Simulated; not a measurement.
## Quasi-harmonic thermodynamics of Ge (Germanium, Fd-3m)

Wanted: α(T), C_P(T) and B(T) of Germanium in the quasi-harmonic approximation.

What experiment has found for this phase:
- volume expansion coefficient 16.2 1e-6/K, heat capacity C_P per formula unit 23.3 J/mol/K and bulk modulus 78 GPa near room temperature (given in “High-Throughput Prediction of Finite-Temperature Properties using the Quasi-Harmonic Approximation”, 2016, arXiv:1603.06924)

Calculated with an electronic-structure code; DFT PBEsol, scalar-relativistic, plane waves, PAW.

### 1. Starting point

The structure is cubic, space group Fd-3m (No. 227). The conventional cell has a = 5.658 Å, b = 5.658 Å, c = 5.658 Å, α = 90.00°, β = 90.00°, γ = 90.00°. Nearest to Ge lie 4 Ge at 2.45 Å.

### 2. A first coarse run

Before spending time, one coarse run tells the gap and the pressure of the starting cell.

Input file input.yaml:

```yaml
crystal:
  lattice:
    - [0.0, 2.82891, 2.82891]
    - [2.82891, 0.0, 2.82891]
    - [2.82891, 2.82891, 0.0]
  atoms:
    - { symbol: Ge, position: [0.0, 0.0, 0.0] }
    - { symbol: Ge, position: [0.25, 0.25, 0.25] }
kpoints:
  mp_grid: { grid: [6, 6, 6] }
hamiltonian:
  xc: pbesol
scf:
  occupations: { method: gaussian, width: 0.1 }
  lower_state_search: "off"
output:
  forces: true
  stress: true
  eigenvalues: true
```

Launch:

```sh
$ dft run input.yaml --threads 8 --pin off --max-ram 16384MiB --backend cpu --events-out ev --progress --plain --runs-dir out
```

Numbers of over 12 decimals in the logs are rounded to 6 here.

Log:

```text
Engine: dft, aarch64-unknown-linux-gnu
Pseudopotentials: kind: paw
Pseudopotential: Ge, paw, valence charge 14, recommended cutoff 420 eV (normal), Ge.paw
Functional definition: PBEsol
  exchange = pbesol_x
  correlation = pbesol_c
Crystal: 2 atoms, lattice volume = 45.278 Å³
Basis set: ecut = 420 eV, 893 PW (Γ), exchange–correlation on 54×54×54 points (8 copies of the dense FFT grid, shifted against one another)
Bands: 18, of which v1, the nominal top of the filled ones, is band 14 counted from 1 (13 counted from 0)
Symmetry: 48 space group operations
Space group: Fd-3m (ITA 227), of the structure as read, at distance tolerance 3.6e-5 Å
k-points: 16 of 216
Non-local potential: Ge, projectors of the file, l = 0: 2, l = 1: 2, l = 2: 3, l = 3: 1
PAW form: soft (Blöchl's): semilocal exchange-correlation on the pseudo side does not see the compensation charge
PAW frozen core: Ge, regenerated for the run's functional, and the local potential with it (the file was generated under x = pbe(κ = 0.804, μ = 0.219515), c = pbe(β = 0.066725))
PAW one-centre angular grid: Ge, 590 points (default); XC on 64 Gauss nodes
Initial density: superposition of atomic densities (neutral atoms: chi_scale 0, normalization atom), corrected by the library's trained network
Initial wavefunctions: pseudopotential atomic-orbital guess
Functional: x = pbesol(κ = 0.804, μ = 0.123457), c = pbesol(β = 0.046)
SCF iter   1: F=—  HF=-8506.947790 eV  |F-HF|=—  |Δ(HF+E_count)|=         —  Δρ=1.96e-3  dr2=2.03e-3  ethr=1.77e-3  ⟨swp⟩=5.6  Hψ=1326  notcnv=0
preconditioner: auto → none  [insulator: Δε(μ)=0.113 eV  Ē_g=23.350 eV  σ=0.100 eV  W_gap=0.53  n_scr=14 (ndim 8)  ℏωp=29.2 eV  f_vac=0.080  D(μ)=0.29/eV (n_scr^D=0)  ε∞_Penn≈2.6]
SCF iter   2: F=—  HF=-8506.946546 eV  |F-HF|=—  |Δ(HF+E_count)|=   1.24e-3  Δρ=1.01e-3  dr2=3.36e-4  ethr=7.26e-6  ⟨swp⟩=2.6  Hψ=600  notcnv=0
SCF iter   3: F=—  HF=-8506.946652 eV  |F-HF|=—  |Δ(HF+E_count)|=   1.06e-4  Δρ=2.74e-4  dr2=2.33e-5  ethr=1.20e-6  ⟨swp⟩=2.0  Hψ=513  notcnv=0
SCF iter   4: F=—  HF=-8506.946625 eV  |F-HF|=—  |Δ(HF+E_count)|=   2.71e-5  Δρ=8.49e-5  dr2=2.23e-6  ethr=8.30e-8  ⟨swp⟩=2.0  Hψ=513  notcnv=0
SCF iter   5: F=—  HF=-8506.946625 eV  |F-HF|=—  |Δ(HF+E_count)|=   7.64e-7  Δρ=2.90e-5  dr2=2.60e-7  ethr=7.95e-9  ⟨swp⟩=2.0  Hψ=507  notcnv=0
SCF iter   6: F=-8506.946625 eV  HF=-8506.946625 eV  |F-HF|=2.28e-9  |Δ(HF+E_count)|=   5.42e-8  Δρ=4.53e-6  dr2=5.33e-9  ethr=3.57e-10  ⟨swp⟩=5.0  Hψ=1290  notcnv=0
SCF 1 converged in 6 iterations: F = -8506.946625 eV  dr2 = 5.33e-9
  greatest PAW one-centre occupation: 0.998 electrons in one spin orbital (limit 2), on the Ge atom at site 1 (counted from 0), in its partial waves of l = 2
SCF converged after 6 iterations
Free energy (F): -8506.946625 eV
Harris-Foulkes:  -8506.946625 eV  (|F-HF|=2.28e-9)
Internal energy: -8506.945205 eV  (E = F + TS)
E sigma→0 (E₀):  -8506.945915 eV
Entropy (-TS):   -0.001420 eV (-0.710 meV/atom)
Fermi energy:    8.474093 eV
--- Per-component energies (eV) ---
  E_band       = -302.091372
  E_kinetic    = 223.377623
  E_local      = -4944.783197  (includes V_loc(G=0)·N_el)
  E_nonlocal   = 840.574860
  E_hartree    = 2167.711826
  E_xc         = -150.017341
  E_vxc        = -129.578966  (∫ρ·V_xc dr)
  E_paw        = -3958.510845  (= ΣΔE_a)
  E_vpaw       = -627.110855  (= ΣTr[D̂ρ^β])
  E_aug_tail   = 0.000703  (compensation charges beyond the density's cutoff)
  E_ewald      = -2687.134708
  E_core_change = 1.835872  (= ΣΔE_core)
  E_smearing   = -0.001420  (= −TS)
  E_closure    = 0.000000  (closes the sum)
  Σ components = -8506.946625   (vs F -8506.946625, Δ=0.00e0)
--- Forces (eV/Å), atoms counted from 1 ---
  atom   1  Ge     0.00000000    -0.00000000    -0.00000000
  atom   2  Ge     0.00000000     0.00000000    -0.00000000
  max |Σ_I F_I| component: 3.70e-17 eV/Å
--- Stress (GPa, compression-positive) ---
        0.718491      -0.000000       0.000000
       -0.000000       0.718491      -0.000000
        0.000000      -0.000000       0.718491
  P = ⅓ Tr σ = 0.7185 GPa (7.185 kbar)
--- Band table (eV; the first three rows and the last of 16) ---
  k-point 0: bands = [... 10 lower, -4.3456, 8.4337, 8.4507, 8.4507, 8.4507, 10.9728, 10.9728, 10.9728]
  k-point 1: bands = [... 10 lower, -4.0084, 5.2631, 7.9255, 7.9255, 9.3575, 11.6662, 11.6662, 12.5572]
  k-point 2: bands = [... 10 lower, -3.0728, 2.3384, 7.2796, 7.2796, 8.7944, 12.1873, 12.1873, 15.3941]
  k-point 15: bands = [... 10 lower, -0.3768, -0.3768, 4.6877, 4.6877, 11.0772, 11.0772, 14.9621, 14.9621]
```

Elapsed: 0.35 s, on 8 threads of Arm Neoverse V1, shared host; peak memory 0.3 GiB; 1.2 s of CPU time.

The column dr2 measures how far the density is from self-consistency, as an energy; F and HF (Harris–Foulkes) agree once it is small.

Numbers from this step:

| Property | Result |
| --- | --- |
| pressure | 0.7185 GPa |
| volume per atom | 22.64 Å³/atom |
| gap on the k-mesh | 0 eV |

The start is under 0.72 GPa at this level and looks like a metal on this mesh.

### 3. Finding the static equilibrium

The vibrations must be taken about the equilibrium of this functional, not about the starting cell, so the structure is relaxed.

Changes to input.yaml since step 2:

```diff
@@ -9,3 +9,3 @@
 kpoints:
-  mp_grid: { grid: [6, 6, 6] }
+  mp_grid: { grid: [14, 14, 14] }
 hamiltonian:
@@ -19 +19,6 @@
   eigenvalues: true
+relax:
+  adjacent_minimum: "off"
+  f_tol: 0.005
+  max_steps: 80
+  cell: { stress_tol: 0.05 }
```

Log:

```text
[...]
Crystal: 2 atoms, lattice volume = 45.278 Å³
Basis set: ecut = 420 eV, 893 PW (Γ), exchange–correlation on 54×54×54 points (8 copies of the dense FFT grid, shifted against one another)
Bands: 18, of which v1, the nominal top of the filled ones, is band 14 counted from 1 (13 counted from 0)
Symmetry: 48 space group operations
[...]
k-points: 104 of 2744
[...]
SCF iter   1: F=—  HF=-8506.994430 eV  |F-HF|=—  |Δ(HF+E_count)|=         —  Δρ=2.54e-3  dr2=3.48e-3  ethr=1.77e-3  ⟨swp⟩=5.7  Hψ=8772  notcnv=0
[...]
SCF iter   6: F=-8506.993072 eV  HF=-8506.993072 eV  |F-HF|=2.09e-9  |Δ(HF+E_count)|=   3.60e-8  Δρ=2.07e-6  dr2=9.13e-10  ethr=3.42e-10  ⟨swp⟩=5.0  Hψ=8417  notcnv=0
SCF 1 converged in 6 iterations: F = -8506.993072 eV  dr2 = 9.13e-10
[...]
relax step   1: F+E_penalty+E_count = -8506.99307175 eV  Δ(F+E_penalty+E_count) = +0.000e0 eV  max|allowed force component| = 1.850e-17 eV/Å  Δτ_max = 0.0000 Å  P = +0.654 GPa  Ω = 45.278 Å³  (6 SCF iters, dr2 threshold 1.00e-7 eV, accepted)
Crystal: 2 atoms, lattice volume = 45.629 Å³
[...]
iter 1 solved again at ethr=3.11e-7 eV; its pass at ethr=3.10e-3 eV (dr2=8.71e-5 eV) is discarded
[...]
SCF iter   5: F=-8506.993867 eV  HF=-8506.993867 eV  |F-HF|=5.31e-8  |Δ(HF+E_count)|=   1.88e-7  Δρ=8.75e-6  dr2=2.50e-8  ethr=5.10e-10  ⟨swp⟩=5.0  Hψ=8174  notcnv=0
SCF 2 converged in 5 iterations: F = -8506.993867 eV  dr2 = 2.50e-8
relax step   2: F+E_penalty+E_count = -8506.99386709 eV  Δ(F+E_penalty+E_count) = -7.953e-4 eV  max|allowed force component| = 1.561e-17 eV/Å  Δτ_max = 0.0000 Å  P = +0.122 GPa  Ω = 45.629 Å³  energy of the carried Pulay correction = -5.085e-5 eV  (5 SCF iters, dr2 threshold 2.00e-7 eV, accepted)
Crystal: 2 atoms, lattice volume = 45.710 Å³
[...]
SCF iter   5: F=-8506.993887 eV  HF=-8506.993887 eV  |F-HF|=2.46e-9  |Δ(HF+E_count)|=   9.33e-9  Δρ=1.53e-6  dr2=9.98e-10  ethr=5.32e-11  ⟨swp⟩=3.5  Hψ=5452  notcnv=0
SCF 3 converged in 5 iterations: F = -8506.993887 eV  dr2 = 9.98e-10
relax step   3: F+E_penalty+E_count = -8506.99388713 eV  Δ(F+E_penalty+E_count) = -2.004e-5 eV  max|allowed force component| = 6.476e-17 eV/Å  Δτ_max = 0.0000 Å  P = +0.002 GPa  Ω = 45.710 Å³  energy of the carried Pulay correction = -6.260e-5 eV  (5 SCF iters, dr2 threshold 3.74e-8 eV, accepted)
[...]
SCF iter   1: F=—  HF=-8506.993954 eV  |F-HF|=—  |Δ(HF+E_count)|=         —  Δρ=5.39e-6  dr2=2.79e-9  ethr=2.35e-7  ⟨swp⟩=2.4  Hψ=12827  notcnv=0
eigensolver tolerance schedule: the retry pair's looser diagonalisation over-reported the residual by 23567.23 of it (diagonalisation noise at an unbounded share of the residual, at the tolerance the schedule requests for it); recorded, not acted on — ethr = c·dr2/N_el stays at c = 1.0e-1
SCF iter   2: F=—  HF=-8506.993952 eV  |F-HF|=—  |Δ(HF+E_count)|=   2.63e-6  Δρ=5.31e-6  dr2=5.48e-9  ethr=9.96e-12  ⟨swp⟩=3.0  Hψ=4527  notcnv=0
[...]
SCF iter   5: F=-8506.993952 eV  HF=-8506.993952 eV  |F-HF|=7.28e-12  |Δ(HF+E_count)|=  8.55e-11  Δρ=1.21e-7  dr2=9.56e-12  ethr=1.00e-12  ⟨swp⟩=5.0  Hψ=7079  notcnv=0
SCF 4 converged in 5 iterations: F = -8506.993952 eV  dr2 = 9.56e-12
relax step   4: F+E_penalty+E_count = -8506.99395170 eV  Δ(F+E_penalty+E_count) = -6.457e-5 eV  max|allowed force component| = 3.585e-17 eV/Å  Δτ_max = 0.0000 Å  P = +0.002 GPa  Ω = 45.710 Å³  stress off target by 2.39e-3 GPa  SCF on the basis re-selected at this cell (its energy is not comparable with the rows above)  (5 SCF iters)
basis re-selected at this cell: Δ(F+E_penalty+E_count) = -6.457e-5 eV, ΔP = +0.000 GPa vs the last step (what re-selecting the basis moved, of the pressure what is left beyond the Pulay correction that the steps carried, after the strain that the cell walked since its last selection, with what the two solves' SCF thresholds leave and, on support functions, any second-order correction that the steps lacked; it is no m [...]
SCF converged after 5 iterations
Free energy (F): -8506.993952 eV
[...]
Internal energy: -8506.993706 eV  (E = F + TS)
E sigma→0 (E₀):  -8506.993829 eV
Entropy (-TS):   -0.000246 eV (-0.123 meV/atom)
Fermi energy:    8.330601 eV
[...]
--- Stress (GPa, compression-positive) ---
        0.002386      -0.000000       0.000000
       -0.000000       0.002386      -0.000000
        0.000000      -0.000000       0.002386
  P = ⅓ Tr σ = 0.0024 GPa (0.024 kbar)
--- Band table (eV; the first three rows and the last of 104) ---
  k-point 0: bands = [... 10 lower, -4.4074, 8.2119, 8.3153, 8.3153, 8.3153, 10.8378, 10.8378, 10.8378]
  k-point 1: bands = [... 10 lower, -4.3454, 6.9663, 8.1901, 8.1901, 9.1324, 11.0046, 11.0046, 11.1013]
  k-point 2: bands = [... 10 lower, -4.1611, 5.5816, 7.9041, 7.9041, 9.2458, 11.3862, 11.3862, 11.9994]
  k-point 103: bands = [... 10 lower, -0.4578, -0.4578, 4.4571, 4.4571, 11.9182, 11.9182, 13.6246, 13.6246]
--- Relaxed structure (3 steps of the walk, 3 accepted, 1 SCFs on fresh bases) ---
  F+E_penalty+E_count = -8506.99395170 eV   max|allowed force component| = 3.585e-17 eV/Å   (the final SCF, on the basis selected at the relaxed cell)
  cell:  # Å, volume = 45.7102 Å³
    - [0, 2.837882, 2.837882]
    - [2.837882, 0, 2.837882]
    - [2.837882, 2.837882, 0]
  atoms:
    - { symbol: Ge, position: [0, 0, 0] }
    - { symbol: Ge, position: [0.25, 0.25, 0.25] }
```

Wall time 2.9 s (8 threads); peak memory 0.43 GiB; 19 s of CPU time.

Relaxation path:

```csv
step,energy less that of the first step (eV),largest force component (eV/Å),pressure (GPa),volume (Å³)
1,0.0000,0.0000,0.65,45.28
2,-0.0008,0.0000,0.12,45.63
3,-0.0008,0.0000,0.00,45.71
4*,-0.0009,0.0000,0.00,45.71
```

Relaxation steps marked * repeat the geometry before them on a plane-wave basis chosen anew for their cell, so energy and pressure can jump there.

The run keeps the 48 symmetry operations that it works with, so distortions that break them were not tested.

```csv
"conventional cell, symmetrised",before,after,change
a (Å),5.658,5.676,+0.3 %
b (Å),5.658,5.676,+0.3 %
c (Å),5.658,5.676,+0.3 %
volume (Å³/atom),22.64,22.86,+1.0 %
```

The relaxed structure:

```cif
data_structure
_symmetry_space_group_name_H-M 'P 1'
_symmetry_Int_Tables_number 1
_cell_length_a 4.0134
_cell_length_b 4.0134
_cell_length_c 4.0134
_cell_angle_alpha 60.000
_cell_angle_beta 60.000
_cell_angle_gamma 60.000
_cell_volume 45.71
loop_
_atom_site_label
_atom_site_type_symbol
_atom_site_fract_x
_atom_site_fract_y
_atom_site_fract_z
_atom_site_occupancy
Ge1 Ge 0.00000 0.00000 0.00000 1
Ge2 Ge 0.25000 0.25000 0.25000 1
```

Numbers from this step:

* pressure: 0.002386 GPa
* volume per atom: 22.86 Å³/atom

The relaxation ends with a pressure of 0.00 GPa.

### 4. Relaxing to small residual forces and stress

The thresholds are tightened for a last relaxation ahead of the phonons, and where mesh or smearing change with them the cell follows.

Input file input.yaml:

```yaml
crystal:
  lattice:
    - [0.0, 2.8378824038, 2.8378824038]
    - [2.8378824038, 0.0, 2.8378824038]
    - [2.8378824038, 2.8378824038, 0.0]
  atoms:
    - { symbol: Ge, position: [0.0, 0.0, 0.0] }
    - { symbol: Ge, position: [0.25, 0.25, 0.25] }
kpoints:
  mp_grid: { grid: [16, 16, 16] }
hamiltonian:
  xc: pbesol
scf:
  occupations: { method: methfessel_paxton, width: 0.2 }
  lower_state_search: "off"
output:
  forces: true
  stress: true
  eigenvalues: true
relax:
  adjacent_minimum: "off"
  f_tol: 0.001
  max_steps: 60
  cell: { stress_tol: 0.01 }
```

Log:

```text
[...]
Crystal: 2 atoms, lattice volume = 45.710 Å³
Basis set: ecut = 420 eV, 893 PW (Γ), exchange–correlation on 54×54×54 points (8 copies of the dense FFT grid, shifted against one another)
Bands: 18, of which v1, the nominal top of the filled ones, is band 14 counted from 1 (13 counted from 0)
Symmetry: 48 space group operations
[...]
k-points: 145 of 4096
[...]
k-point 144: bands = [... 10 lower, -0.4529, -0.4529, 4.4237, 4.4237, 12.5584, 12.5584, 12.9419, 12.9419]
--- Relaxed structure (1 steps of the walk, 1 accepted, 1 SCFs on fresh bases) ---
[...]
cell:  # Å, volume = 45.7102 Å³
    - [0.0, 2.8378824038, 2.8378824038]
    - [2.8378824038, 0.0, 2.8378824038]
    - [2.8378824038, 2.8378824038, 0.0]
  atoms:
    - { symbol: Ge, position: [0.0, 0.0, 0.0] }
    - { symbol: Ge, position: [0.25, 0.25, 0.25] }
[key lines of the parts left out:]
SCF converged after 5 iterations
Free energy (F): -8506.994088 eV
Fermi energy:    8.333911 eV
P = ⅓ Tr σ = 0.0019 GPa (0.019 kbar)
```

It took 2.3 s on 8 threads; peak memory 0.45 GiB; 15 s of CPU time.

Little changed from the start: no atom moved by 0.005 Å and no cell edge by 0.1 %.

Numbers from this step:

```
pressure : 0.001876 GPa
```

The residual pressure is 0.0019 GPa, small enough for phonons.

(Continued in part 2 of 4.)

[Logs are printed without paths, hosts, clocks, repeated set-up lines and the standing remarks that a program may print on its own settings, such as how far it seeks lower states.]

[Hosts, paths, dates, database ids (printed as entryN), source tags and the programs' standing remarks are cut or masked in the printed files.]

[A step with changed settings may run another functional than the one named; its input shows which.]
